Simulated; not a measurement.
# Locating the muon in RbMgF3

Positive muons stop in RbMgF3. The zero-field polarisation below is simulated for a site relaxed by PBE, from the dipoles of the nearest spin-1/2 nuclei alone.

Zero field, powder, muon with the nuclei of the cluster table alone, static positions. The muon polarisation, P(t) by time:

```
time (μs)  muon polarisation, P(t)
      0.0                        1
      0.5                    0.575
      1.0                    0.133
      1.5                    0.427
      2.0                    0.673
      2.5                    0.366
      3.0                    0.221
      3.5                    0.407
      4.0                    0.300
      4.5                    0.124
      5.0                    0.435
      5.5                    0.636
      6.0                    0.217
      6.5                   0.0584
      7.0                    0.620
      7.5                    0.848
      8.0                    0.339
      8.5                    0.149
      9.0                    0.555
      9.5                    0.642
     10.0                    0.354
     10.5                    0.390
     11.0                    0.513
     11.5                    0.275
     12.0                    0.262
     12.5                    0.710
     13.0                    0.708
     13.5                    0.149
     14.0                    0.133
     14.5                    0.674
     15.0                    0.643
```

**Question.** Which nuclei are coupled to the muon, and how far away are they?

The cluster is ¹⁹F at 1.16 Å and ¹⁹F at 1.16 Å. The muon's nearest atoms: F 1.16 Å, F 1.16 Å, Mg 2.02 Å, Rb 2.46 Å. Other geometries may fit nearly as well.

The run (relaxation of atoms and fields at the nuclei, PBE, Rb4Mg4HF12, 21 atoms, charge +1, k-mesh 2×2×2, cutoff 420 eV) took 74 s on 2 threads of Arm Neoverse V2, shared host.

[Logs are printed without paths, hosts, clocks, repeated set-up lines and the standing remarks that a program may print on its own settings, such as how far it seeks lower states.]

[Hosts, paths, dates, database ids (printed as entryN), source tags and the programs' standing remarks are cut or masked in the printed files.]
